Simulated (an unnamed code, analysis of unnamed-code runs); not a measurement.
# TlF3 (Pnma), nudged elastic band: V_F hop (2.6 Å) (q = +1), part 3 of 5

How high is the barrier when F changes place in TlF3 (Pnma)? The case: V_F hop (2.6 Å), charge +1, in a cell of 64 host atoms with 1 F taken out.

unnamed code; plane-wave PAW DFT, PBEsol; nudged elastic band between two relaxed defect structures at fixed charge in a uniform background.

So far: Set-up; Relaxation of the start point, charge +1; Relaxation of the end point, charge +1.

## Step 4: Nudged elastic band, charge +1

5 movable images are laid between the ends on a pair-potential path, which keeps atoms from colliding in the first guess. Each image feels the true force across the path and a spring force along it. The highest image is set to climb to the top of the path.

This step: plane-wave PAW DFT, PBEsol; nudged elastic band between two relaxed defect structures at fixed charge in a uniform background.

qp1.neb/input.yaml reads:

```yaml
crystal:
  lattice:
    - [-5.86865202, 7.07798335, 4.89000727]
    - [5.86865202, -7.07798335, 4.89000727]
    - [5.86865202, 7.07798335, -4.89000727]
  atoms:
    - { symbol: Tl, position: [0.3506222, 0.28129755, 0.69663804] }
    - { symbol: Tl, position: [0.36014549, 0.79896475, 0.18933449] }
    - { symbol: Tl, position: [0.83580809, 0.28198043, 0.18167223] }
    - { symbol: Tl, position: [0.85697021, 0.79899562, 0.68614102] }
    - { symbol: Tl, position: [0.3565656, 0.16768403, 0.05923062] }
    - { symbol: Tl, position: [0.37442806, 0.69560308, 0.56501004] }
    - { symbol: Tl, position: [0.85416275, 0.16674563, 0.55931437] }
    - { symbol: Tl, position: [0.84898714, 0.65999722, 0.05816644] }
    - { symbol: Tl, position: [0.13912961, 0.33537894, 0.94232378] }
    - { symbol: Tl, position: [0.13943613, 0.82790906, 0.43416238] }
    - { symbol: Tl, position: [0.6403051, 0.3354658, 0.44435864] }
    - { symbol: Tl, position: [0.64050958, 0.82854173, 0.93391944] }
    - { symbol: Tl, position: [0.12926323, 0.17843601, 0.29406539] }
    - { symbol: Tl, position: [0.14159625, 0.70569301, 0.80974722] }
    - { symbol: Tl, position: [0.6527533, 0.21394166, 0.81179486] }
    - { symbol: Tl, position: [0.64447842, 0.70648689, 0.30936687] }
    - { symbol: F, position: [0.37880697, 0.24736985, 0.29420843] }
    - { symbol: F, position: [0.38281801, 0.74919853, 0.79223657] }
    - { symbol: F, position: [0.89038194, 0.25715693, 0.79919682] }
    - { symbol: F, position: [0.8874282, 0.7521936, 0.295717] }
    - { symbol: F, position: [0.20392112, 0.10629476, 0.45595961] }
    - { symbol: F, position: [0.20118322, 0.58956835, 0.95777727] }
    - { symbol: F, position: [0.70050452, 0.0819891, 0.94562258] }
    - { symbol: F, position: [0.70473903, 0.58888926, 0.45223549] }
    - { symbol: F, position: [0.16044004, 0.40990659, 0.42854972] }
    - { symbol: F, position: [0.11718556, 0.91396327, 0.86051362] }
    - { symbol: F, position: [0.61129827, 0.40957144, 0.86112813] }
    - { symbol: F, position: [0.61423524, 0.91266696, 0.36286648] }
    - { symbol: F, position: [0.29559078, 0.25291282, 0.89171478] }
    - { symbol: F, position: [0.29760376, 0.74745741, 0.38466263] }
    - { symbol: F, position: [0.79559574, 0.25301313, 0.38483792] }
    - { symbol: F, position: [0.79338539, 0.75050972, 0.87914893] }
    - { symbol: F, position: [0.44747247, 0.09431463, 0.89154206] }
    - { symbol: F, position: [0.44683651, 0.58991437, 0.39729337] }
    - { symbol: F, position: [0.93418366, 0.0768485, 0.39004852] }
    - { symbol: F, position: [0.93674418, 0.58145949, 0.89315547] }
    - { symbol: F, position: [0.4404753, 0.04829893, 0.35572839] }
    - { symbol: F, position: [0.43505946, 0.54234139, 0.84140826] }
    - { symbol: F, position: [0.93784909, 0.04746126, 0.85368638] }
    - { symbol: F, position: [0.94538152, 0.54177274, 0.35439594] }
    - { symbol: F, position: [0.05436327, 0.45204422, 0.65013345] }
    - { symbol: F, position: [0.0574172, 0.93660628, 0.12712862] }
    - { symbol: F, position: [0.56183937, 0.45548816, 0.14279594] }
    - { symbol: F, position: [0.57873917, 0.97136723, 0.63953951] }
    - { symbol: F, position: [0.05688322, 0.40754029, 0.11938896] }
    - { symbol: F, position: [0.06423827, 0.92262833, 0.60391733] }
    - { symbol: F, position: [0.53568635, 0.40929557, 0.59811211] }
    - { symbol: F, position: [0.56311103, 0.91945977, 0.1038292] }
    - { symbol: F, position: [0.19882459, 0.24512662, 0.11220289] }
    - { symbol: F, position: [0.20191574, 0.75153632, 0.61341173] }
    - { symbol: F, position: [0.70581189, 0.25785202, 0.61607539] }
    - { symbol: F, position: [0.70190444, 0.74887587, 0.11107532] }
    - { symbol: F, position: [0.38223903, 0.07938966, 0.62354903] }
    - { symbol: F, position: [0.38363196, 0.58795116, 0.13430303] }
    - { symbol: F, position: [0.88805096, 0.09467227, 0.14044337] }
    - { symbol: F, position: [0.8798575, 0.5892428, 0.63672939] }
    - { symbol: F, position: [0.30015002, 0.9134905, 0.04246629] }
    - { symbol: F, position: [0.79673153, 0.41189204, 0.04810641] }
    - { symbol: F, position: [0.79748757, 0.91313583, 0.5455343] }
    - { symbol: F, position: [0.11827334, 0.25381966, 0.70520975] }
    - { symbol: F, position: [0.11858301, 0.75167373, 0.20478848] }
    - { symbol: F, position: [0.60866875, 0.2510155, 0.20531931] }
    - { symbol: F, position: [0.60702592, 0.74575005, 0.69568759] }
total_charge: 1
basis:
  ecutwfc: 420
  xc_grid: 2
hamiltonian:
  xc: pbesol
kpoints:
  mp_grid: { grid: [1, 1, 1] }
scf:
  occupations: { method: fixed }
  max_iter: 80
output:
  forces: true
neb:
  images: 5
  f_tol: 0.03
  climbing: true
  initial_path: idpp
  max_iterations: 45
  order_check: true
  final_atoms:
    - { symbol: Tl, position: [0.3705038, 0.32312715, 0.70327948] }
    - { symbol: Tl, position: [0.35820976, 0.79600832, 0.18772617] }
[... 10 atom lines left out ...]
    - { symbol: Tl, position: [0.14918222, 0.22043089, 0.30081952] }
[... 3 atom lines left out ...]
    - { symbol: F, position: [0.38152742, 0.2478388, 0.29217536] }
[... 3 atom lines left out ...]
    - { symbol: F, position: [0.2958454, 0.39526045, 0.54145339] }
[... 3 atom lines left out ...]
    - { symbol: F, position: [0.11757486, 0.42228437, 0.37394837] }
[... 9 atom lines left out ...]
    - { symbol: F, position: [0.964117, 0.09232135, 0.39930813] }
[... 2 atom lines left out ...]
    - { symbol: F, position: [0.44244012, 0.56508922, 0.87029281] }
[... 3 atom lines left out ...]
    - { symbol: F, position: [0.06475621, 0.95941143, 0.15609021] }
[... 3 atom lines left out ...]
    - { symbol: F, position: [0.05286264, 0.91169283, 0.59993797] }
    - { symbol: F, position: [0.56555257, 0.42460759, 0.60725833] }
[... 5 atom lines left out ...]
    - { symbol: F, position: [0.33983729, 0.09167632, 0.56944605] }
[... 6 atom lines left out ...]
    - { symbol: F, position: [0.12106726, 0.25432013, 0.70329845] }
[... 2 atom lines left out ...]
    - { symbol: F, position: [0.61235855, 0.749492, 0.70166771] }
```

Run with:

```
$ dft run input.yaml --threads 8 --pin off --max-ram 14131MiB --backend cpu --events-out ev --progress --plain --runs-dir out
```

Numbers of over 12 decimals in the logs are rounded to 6 here.

What it wrote:

```text
[...]
Warning: neb: disabling space-group detection — the band's intermediate images generally break the endpoint symmetry, so no spatial operation reduces the k-mesh or symmetrises the density, except that a semilocal band can use its path's symmetry ahead of [...]
[...]
parallel-image band execution: 5 concurrent image workers
NEB image 0
Crystal: 63 atoms, lattice volume = 812.489 Å³
Basis set: ecut = 420 eV, 15917 PW (Γ), exchange–correlation on 144×144×144 points (8 copies of the dense FFT grid, shifted against one another)
Bands: 331, of which v1, the nominal top of the filled ones, is band 268 counted from 1 (267 counted from 0)
Symmetry: 1 space group operations
k-points: 1
[...]
SCF iter   1: F=—  HF=-218338.300477 eV  |F-HF|=—  |Δ(HF+E_count)|=         —  Δρ=1.28e-2  dr2=6.79e-1  ethr=1.77e-3  ⟨swp⟩=5.0  Hψ=964  notcnv=0  defer=58
[...]
SCF iter  10: F=-218338.110500 eV  HF=-218338.110500 eV  |F-HF|=1.78e-9  |Δ(HF+E_count)|=   2.96e-8  Δρ=2.29e-6  dr2=3.61e-8  ethr=1.87e-11  ⟨swp⟩=3.0  Hψ=871  notcnv=0
SCF 1 converged in 10 iterations: F = -218338.110500 eV  dr2 = 3.61e-8
[...]
NSCF: frozen V_eff on 1 k-points
NEB image 6
SCF iter   1: F=—  HF=-218338.300545 eV  |F-HF|=—  |Δ(HF+E_count)|=         —  Δρ=1.28e-2  dr2=6.79e-1  ethr=1.77e-3  ⟨swp⟩=5.0  Hψ=964  notcnv=0  defer=58
[...]
SCF iter  10: F=-218338.110536 eV  HF=-218338.110536 eV  |F-HF|=9.90e-10  |Δ(HF+E_count)|=   2.82e-8  Δρ=2.26e-6  dr2=3.51e-8  ethr=1.87e-11  ⟨swp⟩=3.0  Hψ=871  notcnv=0
SCF 2 converged in 10 iterations: F = -218338.110536 eV  dr2 = 3.51e-8
[...]
NEB end point (image 0): max|allowed force component| = 1.047e-2 eV/Å (the criterion of neb.relax_end_points is 1.000e-2)
NEB end point (image 6): max|allowed force component| = 3.195e-3 eV/Å (the criterion of neb.relax_end_points is 1.000e-2)
NEB image 1
SCF iter   1: F=—  HF=-218338.187500 eV  |F-HF|=—  |Δ(HF+E_count)|=         —  Δρ=1.28e-2  dr2=6.76e-1  ethr=1.77e-3  ⟨swp⟩=5.0  Hψ=961  notcnv=0  defer=60
[...]
SCF iter  10: F=-218337.998351 eV  HF=-218337.998351 eV  |F-HF|=9.95e-9  |Δ(HF+E_count)|=   1.26e-8  Δρ=2.26e-6  dr2=3.24e-8  ethr=1.87e-11  ⟨swp⟩=3.0  Hψ=871  notcnv=0
SCF 3 converged in 10 iterations: F = -218337.998351 eV  dr2 = 3.24e-8
NEB image 2
SCF iter   1: F=—  HF=-218338.013063 eV  |F-HF|=—  |Δ(HF+E_count)|=         —  Δρ=1.28e-2  dr2=6.73e-1  ethr=1.77e-3  ⟨swp⟩=5.0  Hψ=961  notcnv=0  defer=60
[...]
SCF iter  10: F=-218337.824824 eV  HF=-218337.824824 eV  |F-HF|=2.97e-9  |Δ(HF+E_count)|=   9.26e-9  Δρ=1.85e-6  dr2=2.39e-8  ethr=1.87e-11  ⟨swp⟩=4.0  Hψ=872  notcnv=0
SCF 4 converged in 10 iterations: F = -218337.824824 eV  dr2 = 2.39e-8
NEB image 3
SCF iter   1: F=—  HF=-218337.921433 eV  |F-HF|=—  |Δ(HF+E_count)|=         —  Δρ=1.27e-2  dr2=6.73e-1  ethr=1.77e-3  ⟨swp⟩=5.0  Hψ=961  notcnv=0  defer=60
[...]
SCF iter  10: F=-218337.733240 eV  HF=-218337.733240 eV  |F-HF|=2.44e-9  |Δ(HF+E_count)|=   1.64e-8  Δρ=1.68e-6  dr2=2.11e-8  ethr=1.87e-11  ⟨swp⟩=2.0  Hψ=1140  notcnv=0
SCF 5 converged in 10 iterations: F = -218337.733240 eV  dr2 = 2.11e-8
NEB image 4
SCF iter   1: F=—  HF=-218337.997287 eV  |F-HF|=—  |Δ(HF+E_count)|=         —  Δρ=1.28e-2  dr2=6.73e-1  ethr=1.77e-3  ⟨swp⟩=5.0  Hψ=964  notcnv=0  defer=60
[...]
SCF iter  10: F=-218337.809308 eV  HF=-218337.809308 eV  |F-HF|=1.75e-10  |Δ(HF+E_count)|=   1.09e-8  Δρ=1.71e-6  dr2=2.16e-8  ethr=1.87e-11  ⟨swp⟩=4.0  Hψ=915  notcnv=0
SCF 6 converged in 10 iterations: F = -218337.809308 eV  dr2 = 2.16e-8
NEB image 5
SCF iter   1: F=—  HF=-218338.185755 eV  |F-HF|=—  |Δ(HF+E_count)|=         —  Δρ=1.28e-2  dr2=6.75e-1  ethr=1.77e-3  ⟨swp⟩=5.0  Hψ=964  notcnv=0  defer=60
[...]
SCF iter  10: F=-218337.996998 eV  HF=-218337.996998 eV  |F-HF|=8.61e-9  |Δ(HF+E_count)|=   1.50e-8  Δρ=2.18e-6  dr2=3.08e-8  ethr=1.87e-11  ⟨swp⟩=3.0  Hψ=871  notcnv=0
SCF 7 converged in 10 iterations: F = -218337.996998 eV  dr2 = 3.08e-8
NEB iter   1: max|band force component| = 6.289e-1 eV/Å  barrier→ = 0.3773 eV  barrier← = 0.3773 eV  Δτ_max = 0.1306 Å  (70 SCF iters)
NEB image 1
[...]
SCF iter   9: F=-218338.054476 eV  HF=-218338.054476 eV  |F-HF|=1.37e-8  |Δ(HF+E_count)|=   2.93e-8  Δρ=2.16e-6  dr2=2.86e-8  ethr=1.87e-11  ⟨swp⟩=4.0  Hψ=885  notcnv=0
SCF 8 converged in 9 iterations: F = -218338.054476 eV  dr2 = 2.86e-8
NEB image 2
[...]
SCF iter   9: F=-218337.946543 eV  HF=-218337.946543 eV  |F-HF|=3.50e-8  |Δ(HF+E_count)|=   5.03e-9  Δρ=3.29e-6  dr2=6.70e-8  ethr=1.87e-11  ⟨swp⟩=2.0  Hψ=1123  notcnv=0
SCF 9 converged in 9 iterations: F = -218337.946543 eV  dr2 = 6.70e-8
NEB image 3
[...]
SCF iter   9: F=-218337.884010 eV  HF=-218337.884010 eV  |F-HF|=6.23e-8  |Δ(HF+E_count)|=   4.80e-8  Δρ=3.63e-6  dr2=8.77e-8  ethr=1.87e-11  ⟨swp⟩=2.0  Hψ=1129  notcnv=0
SCF 10 converged in 9 iterations: F = -218337.884010 eV  dr2 = 8.77e-8
NEB image 4
[...]
SCF iter   9: F=-218337.942818 eV  HF=-218337.942818 eV  |F-HF|=3.18e-8  |Δ(HF+E_count)|=   1.83e-9  Δρ=3.46e-6  dr2=7.00e-8  ethr=1.87e-11  ⟨swp⟩=2.0  Hψ=1141  notcnv=0
SCF 11 converged in 9 iterations: F = -218337.942818 eV  dr2 = 7.00e-8
NEB image 5
[...]
SCF iter   9: F=-218338.053458 eV  HF=-218338.053458 eV  |F-HF|=1.29e-8  |Δ(HF+E_count)|=   1.67e-8  Δρ=2.22e-6  dr2=2.85e-8  ethr=1.87e-11  ⟨swp⟩=4.0  Hψ=997  notcnv=0
SCF 12 converged in 9 iterations: F = -218338.053458 eV  dr2 = 2.85e-8
NEB iter   2: max|band force component| = 2.395e-1 eV/Å  barrier→ = 0.2265 eV  barrier← = 0.2265 eV  CI = image 3  Δτ_max = 0.0403 Å  (45 SCF iters)
NEB image 1
[...]
SCF iter   8: F=-218338.062577 eV  HF=-218338.062577 eV  |F-HF|=1.22e-8  |Δ(HF+E_count)|=   1.10e-8  Δρ=2.38e-6  dr2=3.56e-8  ethr=1.87e-11  ⟨swp⟩=3.0  Hψ=871  notcnv=0
SCF 13 converged in 8 iterations: F = -218338.062577 eV  dr2 = 3.56e-8
NEB image 2
[...]
SCF iter   8: F=-218337.964514 eV  HF=-218337.964514 eV  |F-HF|=3.91e-8  |Δ(HF+E_count)|=   6.75e-9  Δρ=3.59e-6  dr2=8.17e-8  ethr=1.87e-11  ⟨swp⟩=2.0  Hψ=1143  notcnv=0
SCF 14 converged in 8 iterations: F = -218337.964514 eV  dr2 = 8.17e-8
NEB image 3
[...]
SCF iter   9: F=-218337.907669 eV  HF=-218337.907669 eV  |F-HF|=7.19e-9  |Δ(HF+E_count)|=   1.86e-9  Δρ=1.49e-6  dr2=1.35e-8  ethr=1.87e-11  ⟨swp⟩=3.0  Hψ=837  notcnv=0
[...]
SCF 53 converged in 9 iterations: F = -218338.097057 eV  dr2 = 4.66e-8
NEB point between images 1 and 2
[...]
SCF iter   9: F=-218338.022951 eV  HF=-218338.022951 eV  |F-HF|=6.52e-8  |Δ(HF+E_count)|=   4.32e-8  Δρ=2.61e-6  dr2=5.05e-8  ethr=1.87e-11  ⟨swp⟩=2.0  Hψ=1128  notcnv=0
SCF 54 converged in 9 iterations: F = -218338.022951 eV  dr2 = 5.05e-8
NEB point between images 2 and 3
[...]
SCF iter   9: F=-218337.933259 eV  HF=-218337.933259 eV  |F-HF|=8.64e-8  |Δ(HF+E_count)|=   1.53e-7  Δρ=2.68e-6  dr2=6.68e-8  ethr=1.87e-11  ⟨swp⟩=4.0  Hψ=1090  notcnv=0
SCF 55 converged in 9 iterations: F = -218337.933259 eV  dr2 = 6.68e-8
NEB point between images 3 and 4
[...]
SCF iter   9: F=-218337.932121 eV  HF=-218337.932121 eV  |F-HF|=4.94e-8  |Δ(HF+E_count)|=   2.18e-7  Δρ=3.05e-6  dr2=7.83e-8  ethr=1.87e-11  ⟨swp⟩=4.0  Hψ=1058  notcnv=0
SCF 56 converged in 9 iterations: F = -218337.932121 eV  dr2 = 7.83e-8
NEB point between images 4 and 5
[...]
SCF iter   9: F=-218338.021334 eV  HF=-218338.021334 eV  |F-HF|=1.06e-7  |Δ(HF+E_count)|=   2.64e-7  Δρ=3.40e-6  dr2=9.39e-8  ethr=1.87e-11  ⟨swp⟩=4.0  Hψ=1090  notcnv=0
SCF 57 converged in 9 iterations: F = -218338.021334 eV  dr2 = 9.39e-8
NEB point between images 5 and 6
[...]
SCF iter   9: F=-218338.096602 eV  HF=-218338.096602 eV  |F-HF|=3.73e-8  |Δ(HF+E_count)|=   4.99e-8  Δρ=2.74e-6  dr2=4.42e-8  ethr=1.87e-11  ⟨swp⟩=4.0  Hψ=1045  notcnv=0
SCF 58 converged in 9 iterations: F = -218338.096602 eV  dr2 = 4.42e-8
NEB iter   6: max|band force component| = 2.175e-2 eV/Å  barrier→ = 0.1936 eV  barrier← = 0.1936 eV  CI = image 3  Δτ_max = 0.0000 Å  (299 SCF iters)
SCF converged after 7 iterations
Free energy (F): -218337.916900 eV
[...]
Internal energy: -218337.916900 eV  (E = F + TS)
E sigma→0 (E₀):  -218337.916900 eV
Fermi energy:    4.345471 eV
[...]
--- Forces (eV/Å), atoms counted from 1 ---
  atom   1  Tl    -0.00103336    -0.00193010     0.00457309
  atom   2  Tl     0.00439360     0.00598316    -0.00532088
  [... 10 atoms left out ...]
  atom  13  Tl    -0.00078523     0.00809193     0.00220325
  [... 3 atoms left out ...]
  atom  17  F      0.00415480    -0.00346156    -0.00336090
  [... 3 atoms left out ...]
  atom  21  F     -0.00379284    -0.00165575     0.00038022
  [... 3 atoms left out ...]
  atom  25  F     -0.00087528     0.00092377     0.00514505
  [... 9 atoms left out ...]
  atom  35  F     -0.00093281    -0.00228956     0.00061850
  [... 2 atoms left out ...]
  atom  38  F     -0.00187074    -0.00242252     0.00210944
  [... 8 atoms left out ...]
  atom  47  F      0.00645480     0.00048490    -0.00238726
  [... 5 atoms left out ...]
  atom  53  F      0.00040794    -0.00042073    -0.00384422
  [... 6 atoms left out ...]
  atom  60  F     -0.00550394    -0.00311137     0.00267948
  [... 3 atoms left out ...]
  max |Σ_I F_I| component: 1.50e-5 eV/Å
--- Band table (eV) ---
[...]
this run last wrote the band of iteration 6 to <dir>
--- NEB band (7 images, 6 band iterations, 530 SCF iterations) ---
  forward barrier  = 0.193600 eV
  backward barrier = 0.193636 eV
  climbing image's point = a first-order saddle point (lowest curvatures found: -0.53 and 0.53 eV/Å²)
  energies are F+E_penalty+E_count in eV, relative to image 0
  image     s (Å)  Δ vs image 0  max|band force component| (eV/Å)
      0    0.0000      0.000000                                 —
      1    0.4930      0.042737                          1.363e-2
      2    0.9859      0.136395                          1.862e-2
  *   3    1.4789      0.193600                          2.175e-2
      4    1.9722      0.138055                          1.881e-2
      5    2.4656      0.043875                          1.374e-2
      6    2.9590     -0.000036                                 —
  saddle-point geometry (image 3):
  cell:  # Å, volume = 812.4888 Å³
    - [-5.86865202, 7.07798335, 4.89000727]
    - [5.86865202, -7.07798335, 4.89000727]
    - [5.86865202, 7.07798335, -4.89000727]
  atoms:
    - { symbol: Tl, position: [0.366758, 0.301916, 0.708013] }
    - { symbol: Tl, position: [0.360704, 0.799423, 0.188925] }
    - { symbol: Tl, position: [0.837140, 0.281040, 0.182053] }
    - { symbol: Tl, position: [0.857409, 0.796430, 0.687242] }
    - { symbol: Tl, position: [0.360481, 0.167344, 0.055114] }
    - { symbol: Tl, position: [0.369761, 0.689816, 0.562112] }
    - { symbol: Tl, position: [0.857546, 0.166156, 0.556398] }
    - { symbol: Tl, position: [0.856775, 0.669171, 0.064619] }
    - { symbol: Tl, position: [0.139287, 0.334213, 0.941995] }
    - { symbol: Tl, position: [0.130149, 0.812000, 0.435341] }
    - { symbol: Tl, position: [0.641520, 0.335449, 0.440624] }
    - { symbol: Tl, position: [0.642821, 0.832651, 0.932759] }
    - { symbol: Tl, position: [0.132889, 0.199700, 0.289433] }
    - { symbol: Tl, position: [0.138743, 0.702037, 0.808318] }
    - { symbol: Tl, position: [0.662907, 0.220833, 0.815371] }
    - { symbol: Tl, position: [0.642543, 0.705189, 0.310321] }
    - { symbol: F, position: [0.381469, 0.247425, 0.285878] }
    - { symbol: F, position: [0.380463, 0.747273, 0.788826] }
    - { symbol: F, position: [0.891322, 0.255165, 0.797158] }
    - { symbol: F, position: [0.895339, 0.760408, 0.302873] }
    - { symbol: F, position: [0.249964, 0.250337, 0.498458] }
    - { symbol: F, position: [0.198913, 0.589687, 0.958590] }
    - { symbol: F, position: [0.699215, 0.084140, 0.944842] }
    - { symbol: F, position: [0.706689, 0.590476, 0.452517] }
    - { symbol: F, position: [0.134131, 0.419718, 0.399569] }
    - { symbol: F, position: [0.118213, 0.915082, 0.861861] }
    - { symbol: F, position: [0.613718, 0.410742, 0.865332] }
    - { symbol: F, position: [0.609832, 0.908561, 0.362641] }
    - { symbol: F, position: [0.300880, 0.254403, 0.892377] }
    - { symbol: F, position: [0.296576, 0.745006, 0.383046] }
    - { symbol: F, position: [0.791103, 0.246822, 0.381992] }
    - { symbol: F, position: [0.796726, 0.753891, 0.883611] }
    - { symbol: F, position: [0.446391, 0.095455, 0.881042] }
    - { symbol: F, position: [0.439919, 0.578142, 0.396807] }
    - { symbol: F, position: [0.930644, 0.075664, 0.383197] }
    - { symbol: F, position: [0.934716, 0.581436, 0.893660] }
    - { symbol: F, position: [0.440713, 0.049480, 0.351092] }
    - { symbol: F, position: [0.437187, 0.553583, 0.856500] }
    - { symbol: F, position: [0.933820, 0.043741, 0.851723] }
    - { symbol: F, position: [0.931251, 0.533076, 0.356677] }
    - { symbol: F, position: [0.059198, 0.452097, 0.646457] }
    - { symbol: F, position: [0.063304, 0.948285, 0.141697] }
    - { symbol: F, position: [0.566181, 0.457978, 0.145772] }
    - { symbol: F, position: [0.568608, 0.968698, 0.640733] }
    - { symbol: F, position: [0.053622, 0.406094, 0.116435] }
    - { symbol: F, position: [0.059881, 0.923566, 0.600657] }
    - { symbol: F, position: [0.569492, 0.426438, 0.614522] }
    - { symbol: F, position: [0.564700, 0.920144, 0.103718] }
    - { symbol: F, position: [0.198939, 0.247140, 0.105235] }
    - { symbol: F, position: [0.203338, 0.756694, 0.614339] }
    - { symbol: F, position: [0.708505, 0.255096, 0.615663] }
    - { symbol: F, position: [0.703379, 0.748400, 0.114299] }
    - { symbol: F, position: [0.365667, 0.081961, 0.597978] }
    - { symbol: F, position: [0.381515, 0.586566, 0.135633] }
    - { symbol: F, position: [0.885791, 0.090767, 0.132140] }
    - { symbol: F, position: [0.889974, 0.593049, 0.634608] }
    - { symbol: F, position: [0.300569, 0.911672, 0.038656] }
    - { symbol: F, position: [0.800720, 0.417612, 0.052522] }
    - { symbol: F, position: [0.793294, 0.911525, 0.544864] }
    - { symbol: F, position: [0.118969, 0.254532, 0.711560] }
    - { symbol: F, position: [0.119205, 0.753939, 0.208493] }
    - { symbol: F, position: [0.608632, 0.246380, 0.199943] }
    - { symbol: F, position: [0.604648, 0.741340, 0.694474] }
```

The job ended after 4.2 min (8 threads of Arm Neoverse V2, shared host; peak memory 4.3 GiB; 25 min of CPU time).

In the SCF lines HF is the Harris–Foulkes energy and dr2 the Hartree energy of the density residual, in eV; the loop may stop once dr2 is under the threshold and the program's other checks hold. Hψ counts applications of the Hamiltonian.

Images along the path:

| image | path (Å) | energy (eV) | F21: x, y, z (Å) |
| --- | --- | --- | --- |
| 0 | 0.000 | 0.0000 | 2.103, 3.918, -0.713 |
| 1 | 0.493 | 0.0427 | 2.309, 3.800, -0.531 |
| 2 | 0.986 | 0.1364 | 2.593, 3.666, -0.277 |
| 3 | 1.479 | 0.1936 | 2.927, 3.525, 0.009 |
| 4 | 1.972 | 0.1381 | 3.264, 3.384, 0.294 |
| 5 | 2.466 | 0.0439 | 3.551, 3.249, 0.549 |
| 6 | 2.959 | 0.0000 | 3.761, 3.129, 0.732 |

Numbers from this step:

| Quantity | Value |
| --- | --- |
| free energy | -218337.9169 eV |
| barrier forward | 0.1936 eV |
| barrier backward | 0.1936 eV |
| end less start | -3.62e-5 eV |
| hop length | 2.336 Å |

Track of the atom that was set to move:

| image | x (Å) | y (Å) | z (Å) | nearest neighbour | distance (Å) |
| --- | --- | --- | --- | --- | --- |
| 0 | 2.103 | 3.918 | -0.713 | Tl | 2.215 |
| 1 | 2.309 | 3.8 | -0.531 | Tl | 2.174 |
| 2 | 2.593 | 3.666 | -0.277 | Tl | 2.139 |
| 3 | 2.927 | 3.525 | 0.009 | Tl | 2.131 |
| 4 | 3.264 | 3.384 | 0.294 | Tl | 2.139 |
| 5 | 3.551 | 3.249 | 0.549 | Tl | 2.174 |
| 6 | 3.761 | 3.129 | 0.732 | Tl | 2.215 |

The band met its tolerance of 0.03 eV/Å after 6 iterations, with image 3 on top (the start counts as 0). F21, which moves farthest between the ends, has 3 Tl at 2.22 to 2.50 Å nearest at the start and 2 Tl at 2.13 Å at the top.

[end of part 3 of 5]

[Logs are printed without paths, hosts, clocks, repeated set-up lines and the standing remarks that a program may print on its own settings, such as how far it seeks lower states.]

[Hosts, paths, dates, database ids (printed as entryN), source tags and the programs' standing remarks are cut or masked in the printed files.]
